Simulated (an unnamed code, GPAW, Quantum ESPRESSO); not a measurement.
# Monolayer HgI2: surface electronic structure, part 5 of 8

Aim: the bands that angle-resolved photoemission would see on monolayer HgI2, and the vacuum level. Spin–orbit coupling is left out of the bands unless a step names it.

unnamed code, Quantum ESPRESSO 7.5 and GPAW 26.7.0; DFT, LDA, plane-wave PAW, default files, scalar-relativistic (the session's first sound run).

So far. Step 3 (Relaxation): Moves this large partly reflect the lattice, which isn't this functional's own: the parent crystal stands at -1.4 GPa. Step 4 (Layer-resolved bands, DOS and potential): The largest force component on a free atom is 0.098 eV/Å. The relaxation held a dispersion term that this run leaves out, so the two needn't agree; the term doesn't enter the levels.

### Step 8. Projected DOS and spectra

Level of this step: DFT, LDA, plane waves, ultrasoft GBRV pseudopotentials, scalar-relativistic (Quantum ESPRESSO).

projwfc.x splits the states by atom and shell, which the spectra need, since each shell has its own cross section.

The input, projwfc.in:

```
&projwfc
  prefix = 'pes'
  outdir = './tmp'
  filpdos = 'pes'
  ngauss = 0
  degauss = 0.00882
  DeltaE = 0.05
  Emin = -31.11
  Emax = 10.89
/
```

On the command line:

```bash
$ OMP_NUM_THREADS=1 mpirun -n 8 projwfc.x -in projwfc.in > projwfc.out
```

The log of the run:

```text
[banner, memory and clock lines left out]
Program PROJWFC v.7.5 starts

          URL

     ./tmp/pes.save/

     IMPORTANT: XC functional enforced from input :
     Exchange-correlation= PZ
                           (   1   1   0   0   0   0   0)
     Any further DFT definition will be discarded
     Please, verify this is what you really want

     Check: negative core charge=   -0.000002

     negative rho (up, down):  9.206E-05 0.000E+00

     Gaussian broadening (read from input): ngauss,degauss=   0    0.008820

     Calling projwave ....
     one sub-group per band group will be used

     linear algebra parallelized on   4 procs

  Problem Sizes
  natomwfc =           17
  nx       =            9
  nbnd     =           21
  nkstot   =           34
  npwx     =         1002
  nkb      =           54

     Atomic states used for projection
     (read from pseudopotential files):

     state #   1: atom   1 (I  ), wfc  1 (l=0 m= 1)
     state #   2: atom   1 (I  ), wfc  2 (l=1 m= 1)
     state #   3: atom   1 (I  ), wfc  2 (l=1 m= 2)
     state #   4: atom   1 (I  ), wfc  2 (l=1 m= 3)
     state #   5: atom   2 (Hg ), wfc  1 (l=2 m= 1)
     state #   6: atom   2 (Hg ), wfc  1 (l=2 m= 2)
     state #   7: atom   2 (Hg ), wfc  1 (l=2 m= 3)
     state #   8: atom   2 (Hg ), wfc  1 (l=2 m= 4)
     state #   9: atom   2 (Hg ), wfc  1 (l=2 m= 5)
     state #  10: atom   2 (Hg ), wfc  2 (l=0 m= 1)
     state #  11: atom   2 (Hg ), wfc  3 (l=1 m= 1)
     state #  12: atom   2 (Hg ), wfc  3 (l=1 m= 2)
     state #  13: atom   2 (Hg ), wfc  3 (l=1 m= 3)
     state #  14: atom   3 (I  ), wfc  1 (l=0 m= 1)
     state #  15: atom   3 (I  ), wfc  2 (l=1 m= 1)
     state #  16: atom   3 (I  ), wfc  2 (l=1 m= 2)
     state #  17: atom   3 (I  ), wfc  2 (l=1 m= 3)

 k =   0.0000000000  0.0000000000  0.0000000000
==== e(   1) =   -14.75244 eV ====
     psi = 0.396*[#   1]+0.396*[#  14]+0.196*[#  10]+0.004*[#   2]+0.004*[#  15]

    |psi|^2 = 0.996
==== e(   2) =   -14.11196 eV ====
     psi = 0.375*[#   1]+0.375*[#  14]+0.249*[#  11]
    |psi|^2 = 0.999
==== e(   3) =    -8.44020 eV ====
     psi = 0.485*[#   9]+0.243*[#   6]+0.104*[#   8]+0.099*[#   7]+0.024*[#   3]
          +0.024*[#  16]+0.010*[#   4]+0.010*[#  17]
    |psi|^2 = 0.998
==== e(   4) =    -8.41711 eV ====
     psi = 0.512*[#   8]+0.221*[#   7]+0.110*[#   9]+0.090*[#   6]+0.023*[#   4]
          +0.023*[#  17]+0.009*[#   3]+0.009*[#  16]
    |psi|^2 = 0.998
==== e(   5) =    -8.32118 eV ====
     psi = 0.859*[#   5]+0.049*[#   2]+0.049*[#  15]+0.025*[#  10]+0.007*[#   1]
          +0.007*[#  14]
    |psi|^2 = 0.997
==== e(   6) =    -7.98225 eV ====
     psi = 0.446*[#   6]+0.305*[#   9]+0.182*[#   7]+0.065*[#   8]
    |psi|^2 = 0.999
==== e(   7) =    -7.97971 eV ====
     psi = 0.470*[#   7]+0.277*[#   8]+0.192*[#   6]+0.059*[#   9]
    |psi|^2 = 0.999
==== e(   8) =    -6.26285 eV ====
     psi = 0.274*[#  10]+0.235*[#   2]+0.235*[#  15]+0.135*[#   5]+0.056*[#   1]
          +0.056*[#  14]
    |psi|^2 = 0.991
==== e(   9) =    -3.44967 eV ====
     psi = 0.498*[#   2]+0.498*[#  15]
    |psi|^2 = 0.995
==== e(  10) =    -2.59080 eV ====
     psi = 0.336*[#   3]+0.336*[#  16]+0.137*[#   4]+0.137*[#  17]+0.036*[#  12]
          +0.015*[#  13]
    |psi|^2 = 0.997
==== e(  11) =    -2.53564 eV ====
     psi = 0.338*[#   4]+0.338*[#  17]+0.138*[#   3]+0.138*[#  16]+0.033*[#  13]
          +0.013*[#  12]
    |psi|^2 = 0.997
==== e(  12) =    -1.84735 eV ====
     psi = 0.332*[#   4]+0.332*[#  17]+0.135*[#   3]+0.135*[#  16]+0.033*[#   8]
          +0.017*[#   7]+0.007*[#   6]+0.007*[#   9]
    |psi|^2 = 0.999
==== e(  13) =    -1.84202 eV ====
     psi = 0.331*[#   3]+0.331*[#  16]+0.135*[#   4]+0.135*[#  17]+0.033*[#   9]
          +0.019*[#   6]+0.008*[#   7]+0.007*[#   8]
    |psi|^2 = 0.999
==== e(  14) =     0.00186 eV ====
     psi = 0.487*[#  10]+0.191*[#   2]+0.191*[#  15]+0.038*[#   1]+0.038*[#  14]
          +0.003*[#   5]
    |psi|^2 = 0.949
==== e(  15) =     2.20761 eV ====
     psi = 0.664*[#  11]+0.111*[#   1]+0.111*[#  14]
    |psi|^2 = 0.886
==== e(  16) =     3.47508 eV ====
     psi = 0.006*[#  10]+0.002*[#   2]+0.002*[#  15]
    |psi|^2 = 0.010
[...]
psi = 0.014*[#  11]+0.002*[#   1]+0.002*[#  14]
[...]
psi = 0.580*[#  13]+0.237*[#  12]+0.015*[#   4]+0.015*[#  17]+0.006*[#   3]
          +0.006*[#  16]
[...]
psi = 0.575*[#  12]+0.235*[#  13]+0.016*[#   3]+0.016*[#  16]+0.007*[#   4]
          +0.007*[#  17]
[...]
psi = 0.005*[#  10]+0.001*[#   2]+0.001*[#  15]
[...]
psi = 0.029*[#  11]+0.004*[#   1]+0.004*[#  14]
[...]
k =  -0.0067078881  0.1444224333  0.0000000000
[...]
psi = 0.384*[#   1]+0.384*[#  14]+0.150*[#  10]+0.069*[#  13]+0.003*[#   2]
          +0.003*[#  15]+0.002*[#   4]+0.002*[#  17]
[...]
psi = 0.384*[#   1]+0.384*[#  14]+0.223*[#  11]+0.006*[#   7]+0.003*[#   8]

[...]
psi = 0.390*[#   9]+0.261*[#   6]+0.159*[#   8]+0.109*[#   7]+0.021*[#   3]
          +0.021*[#  16]+0.012*[#   4]+0.012*[#  17]+0.006*[#   5]+0.002*[#   2]
          +0.002*[#  15]+0.002*[#  11]
[...]
psi = 0.477*[#   8]+0.155*[#   7]+0.146*[#   6]+0.133*[#   9]+0.019*[#   4]
          +0.019*[#  17]+0.012*[#   3]+0.012*[#  16]+0.010*[#   5]+0.004*[#   2]
          +0.004*[#  15]+0.003*[#  11]+0.001*[#   1]+0.001*[#  14]
[...]
+0.005*[#   1]+0.006*[#   8]+0.005*[#  14]+0.003*[#  13]
[...]
+0.003*[#  17]+0.001*[#   6]
[...]
+0.058*[#  14]+0.017*[#   4]+0.017*[#  17]+0.006*[#  13]
[...]
+0.002*[#  10]+0.002*[#  13]+0.001*[#   7]
[...]
+0.030*[#  13]+0.009*[#   5]+0.007*[#  11]+0.006*[#   8]+0.003*[#   1]
          +0.003*[#  14]
[...]
+0.001*[#  17]
[...]
+0.018*[#   2]+0.018*[#  15]+0.013*[#   1]+0.013*[#  14]+0.003*[#  13]
          +0.002*[#   3]+0.002*[#  16]+0.001*[#  10]
[...]
+0.001*[#   4]+0.001*[#  17]
[...]
+0.028*[#   1]+0.028*[#  14]+0.008*[#  13]+0.001*[#   5]
[...]
+0.023*[#  17]+0.004*[#  10]+0.002*[#   2]+0.002*[#  15]
[...]
+0.015*[#   1]+0.015*[#  14]
[...]
psi = 0.010*[#  11]+0.003*[#  13]+0.001*[#   1]+0.001*[#  14]
[...]
+0.009*[#  17]+0.005*[#  10]+0.004*[#   2]+0.004*[#  15]+0.001*[#  12]

[...]
psi = 0.463*[#   3]+0.463*[#  16]+0.065*[#   6]+0.007*[#   9]
[...]
+0.009*[#   8]+0.005*[#   1]+0.005*[#  14]
[...]
+0.058*[#  15]+0.003*[#  12]
[...]
psi = 0.001*[#   2]+0.001*[#  15]
[...]
psi = 0.737*[#  12]+0.060*[#   3]+0.060*[#  16]+0.003*[#  13]
[...]
+0.005*[#  15]+0.002*[#   1]+0.002*[#  14]
[...]
psi = 0.002*[#  10]
[...]
psi = 0.013*[#  10]+0.002*[#   4]+0.002*[#  17]
[...]
k =   0.1282360193 -0.0667709395  0.0000000000
[...]
+0.003*[#   2]+0.003*[#  15]+0.002*[#   3]+0.002*[#  16]
[...]
+0.002*[#  15]+0.002*[#  11]
[...]
+0.004*[#  15]+0.003*[#  11]+0.001*[#   1]+0.001*[#  14]
[...]
+0.002*[#   3]+0.002*[#  16]
[...]
+0.003*[#  17]+0.001*[#  13]
[...]
+0.020*[#   8]+0.010*[#   9]+0.008*[#   6]+0.001*[#  13]
[...]
+0.002*[#  13]+0.001*[#   5]
[...]
+0.002*[#   2]+0.002*[#  15]
[...]
psi = 0.010*[#  11]+0.003*[#  12]+0.001*[#   1]+0.001*[#  14]
[...]
psi = 0.035*[#  11]+0.004*[#   1]+0.004*[#  14]+0.003*[#  12]
[...]
k =   0.1215281312  0.0776514939  0.0000000000
[...]
psi = 0.011*[#  11]+0.002*[#  12]+0.001*[#   1]+0.001*[#  14]
[...]
psi = 0.034*[#  11]+0.004*[#   1]+0.004*[#  14]+0.002*[#  12]
[...]
k =   0.1148202432  0.2220739272  0.0000000000
[...]
psi = 0.007*[#  11]+0.003*[#  12]+0.001*[#  13]
[...]
k =   0.1081123551  0.3664963605  0.0000000000
[...]
k =   0.1550675717 -0.6444606727  0.0000000000
[...]
psi = 0.002*[#  13]+0.001*[#   2]+0.001*[#  12]+0.001*[#  15]
[...]
k =   0.1483596836 -0.5000382394  0.0000000000
[...]
psi = 0.002*[#  13]+0.001*[#   2]+0.001*[#  15]
[...]
k =   0.1416517955 -0.3556158061  0.0000000000
[...]
k =   0.1349439074 -0.2111933728  0.0000000000
[...]
psi = 0.006*[#  11]+0.001*[#  12]
[...]
k =   0.2564720387 -0.1335418789  0.0000000000
[...]
psi = 0.003*[#  10]+0.002*[#  12]+0.002*[#  13]
[...]
k =   0.2497641506  0.0108805544  0.0000000000
[...]
psi = 0.007*[#  11]+0.005*[#  13]+0.001*[#   3]+0.001*[#  16]
[...]
k =   0.2430562625  0.1553029877  0.0000000000
[...]
psi = 0.003*[#  10]+0.001*[#   2]+0.001*[#  15]
[...]
k =   0.2363483744  0.2997254210  0.0000000000
[...]
k =   0.2833035910 -0.7112316122  0.0000000000
[...]
psi = 0.008*[#  10]+0.001*[#   3]+0.001*[#  16]
[...]
psi = 0.012*[#  12]+0.009*[#  13]+0.001*[#   2]+0.001*[#  15]
[...]
psi = 0.017*[#  12]+0.001*[#  10]
[...]
k =   0.2765957029 -0.5668091789  0.0000000000
[...]
psi = 0.011*[#  10]+0.002*[#   3]+0.002*[#  16]
[...]
k =   0.2698878148 -0.4223867456  0.0000000000
[...]
psi = 0.007*[#  10]
[...]
psi = 0.002*[#  13]+0.002*[#  10]
[...]
k =   0.2631799268 -0.2779643122  0.0000000000
[...]
k =   0.3847080580 -0.2003128184  0.0000000000
[...]
+0.003*[#  14]+0.003*[#  10]
[...]
psi = 0.003*[#  10]
[...]
k =   0.3780001699 -0.0558903850  0.0000000000
[...]
+0.009*[#  13]+0.006*[#  12]
[...]
+0.003*[#  13]+0.003*[#  10]+0.002*[#   6]
[...]
+0.002*[#   1]+0.002*[#  14]
[...]
+0.016*[#   4]+0.016*[#  17]+0.011*[#   6]+0.005*[#   9]
[...]
+0.004*[#  14]+0.003*[#  13]+0.002*[#   8]
[...]
+0.008*[#  15]+0.002*[#  10]
[...]
+0.002*[#   3]+0.002*[#  16]
[...]
+0.004*[#   2]+0.004*[#  15]+0.002*[#   1]+0.002*[#  14]
[...]
+0.002*[#  17]+0.001*[#   2]+0.001*[#  15]
[...]
+0.001*[#   4]+0.001*[#  13]+0.001*[#  17]
[...]
k =   0.3712922818  0.0885320483  0.0000000000
[...]
+0.003*[#   7]+0.002*[#   3]+0.002*[#  16]+0.002*[#   8]
[...]
+0.010*[#  13]+0.003*[#  12]+0.002*[#   7]
[...]
+0.002*[#   9]+0.001*[#   2]+0.001*[#  15]
[...]
+0.007*[#  14]+0.003*[#  13]+0.003*[#  10]+0.003*[#   7]
[...]
+0.002*[#  13]
[...]
+0.002*[#   1]+0.002*[#  14]
[...]
+0.022*[#  17]+0.018*[#  12]+0.009*[#   6]+0.009*[#   9]
[...]
+0.010*[#   1]+0.010*[#   5]+0.010*[#  14]+0.007*[#  10]
[...]
+0.001*[#   7]
[...]
+0.001*[#  16]
[...]
+0.002*[#  10]
[...]
+0.003*[#  11]+0.003*[#  14]+0.002*[#   8]
[...]
+0.010*[#  16]
[...]
+0.006*[#  11]+0.002*[#  10]
[...]
+0.001*[#  15]
[...]
+0.009*[#   1]+0.009*[#  14]+0.008*[#   2]+0.008*[#  15]+0.003*[#  10]
          +0.001*[#   3]+0.001*[#  16]
[...]
psi = 0.025*[#  11]+0.021*[#  13]+0.010*[#  12]+0.008*[#   3]+0.008*[#  16]
          +0.004*[#   2]+0.004*[#  15]+0.002*[#   1]+0.002*[#  14]+0.001*[#   4]
          +0.001*[#  17]
    |psi|^2 = 0.087
==== e(  20) =     5.31031 eV ====
     psi = 0.111*[#  13]+0.046*[#  11]+0.015*[#   3]+0.015*[#  16]+0.001*[#   4]
          +0.001*[#  12]+0.001*[#  17]+0.001*[#   2]+0.001*[#  15]
    |psi|^2 = 0.194
==== e(  21) =     5.58541 eV ====
     psi = 0.021*[#  11]+0.005*[#  12]+0.004*[#  13]+0.004*[#   3]+0.004*[#  16]
          +0.003*[#  10]+0.001*[#   4]+0.001*[#  17]+0.001*[#   1]+0.001*[#  14]

    |psi|^2 = 0.045

 k =   0.3645843937  0.2329544816  0.0000000000
==== e(   1) =   -14.11692 eV ====
     psi = 0.399*[#   1]+0.399*[#  14]+0.100*[#  12]+0.041*[#  13]+0.037*[#  10]
          +0.009*[#   6]+0.006*[#   9]+0.004*[#   7]+0.001*[#   3]+0.001*[#   8]
          +0.001*[#  16]
    |psi|^2 = 0.999
==== e(   2) =   -13.94197 eV ====
     psi = 0.425*[#  14]+0.425*[#   1]+0.062*[#  11]+0.032*[#  12]+0.020*[#   6]
          +0.013*[#  13]+0.011*[#   9]+0.008*[#   7]+0.002*[#   8]
    |psi|^2 = 1.000
==== e(   3) =    -8.34159 eV ====
     psi = 0.548*[#   7]+0.224*[#   6]+0.131*[#   8]+0.028*[#   9]+0.024*[#   4]
          +0.024*[#  17]+0.010*[#   3]+0.010*[#  16]
    |psi|^2 = 0.998
==== e(   4) =    -8.31346 eV ====
     psi = 0.582*[#   9]+0.125*[#   8]+0.097*[#   6]+0.039*[#   7]+0.031*[#  10]
          +0.025*[#   5]+0.021*[#   3]+0.021*[#  16]+0.014*[#   2]+0.014*[#  15]
          +0.009*[#   4]+0.009*[#  17]+0.004*[#   1]+0.004*[#  14]+0.003*[#  11]

    |psi|^2 = 0.997
==== e(   5) =    -8.17236 eV ====
     psi = 0.329*[#   6]+0.320*[#   5]+0.134*[#   7]+0.048*[#   9]+0.028*[#   3]
          +0.028*[#  16]+0.024*[#  10]+0.014*[#   2]+0.014*[#  15]+0.011*[#   4]
          +0.011*[#  17]+0.011*[#   1]+0.011*[#  14]+0.010*[#   8]+0.005*[#  11]

    |psi|^2 = 0.999
==== e(   6) =    -7.92064 eV ====
     psi = 0.623*[#   5]+0.154*[#   6]+0.081*[#   9]+0.063*[#   7]+0.01
```

This step gave:

| Property | Result |
| --- | --- |
| gap from the DOS mesh | 1.144 eV |
| share of occupied states in no projected shell | 0.003 of the occupied states in the window |

Maxima picked by a test of local sharpness, so broad peaks and shoulders can be missing; peaks within 0.45 eV of a curve's cut are left out. Valence peaks, by row:

| photon energy (eV) | binding energy (eV) | height (% of the maximum within 13 eV) | main shell | its share (%) |
| --- | --- | --- | --- | --- |
| 21.2 | 6.22 | 100 | Hg 5d | 93.95 |
| 21.2 | 4.82 | 16.72 | I 5p | 73.38 |
| 21.2 | 3.22 | 11.03 | I 5p | 91.95 |
| 21.2 | 2.72 | 15.33 | I 5p | 92.79 |
| 21.2 | 2.22 | 31.83 | I 5p | 96.35 |
| 21.2 | 1.72 | 25.83 | I 5p | 96.8 |
| 21.2 | 0.67 | 46.64 | I 5p | 93.83 |
| 150 | 12.12 | 64.7 | I 5s | 96.29 |
| 150 | 6.22 | 100 | Hg 5d | 94.59 |
| 150 | 4.82 | 15.31 | I 5p | 49.35 |
| 150 | 3.22 | 7.226 | I 5p | 86.47 |
| 150 | 2.72 | 10.14 | I 5p | 86.43 |
| 150 | 2.22 | 20.42 | I 5p | 92.52 |
| 150 | 1.72 | 16.41 | I 5p | 93.9 |
| 150 | 0.67 | 30.13 | I 5p | 89.5 |
| 1254 | 12.12 | 18.96 | I 5s | 88.38 |
| 1254 | 6.22 | 100 | Hg 5d | 97.98 |
| 1254 | 4.87 | 8.759 | Hg 5d | 47.08 |
| 1254 | 2.22 | 8.733 | I 5p | 88.22 |
| 1254 | 1.72 | 7.015 | I 5p | 89.57 |
| 1254 | 0.67 | 14.01 | I 5p | 78.49 |
| 1487 | 12.12 | 18.67 | I 5s | 88.14 |
| 1487 | 6.22 | 100 | Hg 5d | 98.03 |
| 1487 | 4.87 | 8.694 | Hg 5d | 47.46 |
| 1487 | 2.22 | 8.52 | I 5p | 87.89 |
| 1487 | 1.72 | 6.841 | I 5p | 89.27 |
| 1487 | 0.67 | 13.7 | I 5p | 78 |
| 5950 | 12.12 | 31.51 | I 5s | 91.84 |
| 5950 | 6.22 | 100 | Hg 5d | 97.28 |
| 5950 | 4.87 | 11.15 | Hg 5d | 36.71 |
| 5950 | 2.22 | 10.33 | I 5p | 87.25 |
| 5950 | 1.72 | 8.247 | I 5p | 89.13 |
| 5950 | 0.67 | 15.97 | I 5p | 80.53 |

Spectra as before, but with a recipe of its own (widths, and in some runs the light), which changes peak heights and what is resolved: Gaussian 0.2 eV, Lorentzian 0.1 eV plus 0 times the binding energy, unpolarised light, analyser at 54.7°, emission 75° from the normal, Fermi edge at 20 K; some photon energies differ too.

(Part 5 of 8 ends here.)

[Logs are printed without paths, hosts, clocks, repeated set-up lines and the standing remarks that a program may print on its own settings, such as how far it seeks lower states.]

[Hosts, paths, dates, database ids (printed as entryN), source tags and the programs' standing remarks are cut or masked in the printed files.]

[Maps of the electrostatic potential energy from the unnamed code leave out the sawtooth potential of an applied field or a dipole correction, so their vacuum need not be flat; work functions include it.]
